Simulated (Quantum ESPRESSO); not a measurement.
```json
{"subject": "PtSe2 (Sudovikovite): zone-centre phonons", "lattice_ang": [[3.7447, 0.0, 0.0], [-1.8723, 3.243, 0.0], [0.0, 0.0, 4.7568]], "atoms": [["Pt", 0.0, 0.0, 0.0], ["Se", 0.3333, 0.6667, 0.2651], ["Se", 0.6667, 0.3333, 0.7349]], "method": "DFT LDA, scalar-relativistic, plane waves, JTH PAW pseudopotentials", "program": "Quantum ESPRESSO 7.5", "settings_of_one_run": "cutoff 40 Ry, 9×9×6 k-mesh, Marzari-Vanderbilt occupations, smearing width 0.02 Ry, response threshold 1.00e-18, q point (0, 0, 0)", "notes": "The database entry behind the starting cell has ideal inner coordinates that were not refined. These are harmonic frequencies at zero temperature: anharmonic shifts and linewidths and thermal expansion are left out. Spin-orbit coupling is left out, which can matter for the heavy elements here. In a metal the frequencies hang on the k mesh and the smearing, most of all near Kohn anomalies.", "results": {"space_group_after_relaxation": "P-3m1", "volume_per_atom": "19.3 Å³", "highest_optical_zone_centre_mode_no_lo_to_term": "221.2 cm⁻¹", "lowest_optical_zone_centre_mode": "163.7 cm⁻¹", "imaginary_optical_modes_at_the_zone_centre_no_q_mesh_in_this_session": "none"}}
```

Wall times in the study that this comes from, which may hold more runs than are used here (LDA, PtSe2, 3 atoms, cutoff 40 Ry), on shared hosts:

| program | run | k-mesh | hardware | runs | wall time |
| --- | --- | --- | --- | --- | --- |
| Quantum ESPRESSO's pw.x | SCF | 6×6×4 | 4 MPI ranks of Arm Neoverse V1 | 1 | 4.7 s |
| Quantum ESPRESSO's pw.x | cell relaxation | 9×9×6 | 4 MPI ranks of Arm Neoverse V1 | 1 | 2.3 min |
| Quantum ESPRESSO's pw.x | SCF | 9×9×6 | 4 MPI ranks of Arm Neoverse V1 | 1 | 12 s |
| Quantum ESPRESSO's ph.x | phonons by linear response | 9×9×6 | 4 MPI ranks of Arm Neoverse V1 | 1 | 3.6 min |
| Quantum ESPRESSO's dynmat.x | zone-centre modes, IR and Raman | 9×9×6 | 1 thread of Arm Neoverse V1 | 2 | 0.45 s each |
| Quantum ESPRESSO's dynmat.x | zone-centre modes, IR and Raman (altered settings) | 9×9×6 | 1 thread of Arm Neoverse V1 | 1 | 0.45 s |

Each time is that of one step. Some steps read the files of earlier runs, which need not all be listed here.

[Host names and launcher messages were left out of these logs when they were recorded.]

[Logs are printed without paths, hosts, clocks, repeated set-up lines and the standing remarks that a program may print on its own settings, such as how far it seeks lower states.]

[Hosts, paths, dates, database ids (printed as entryN), source tags and the programs' standing remarks are cut or masked in the printed files.]
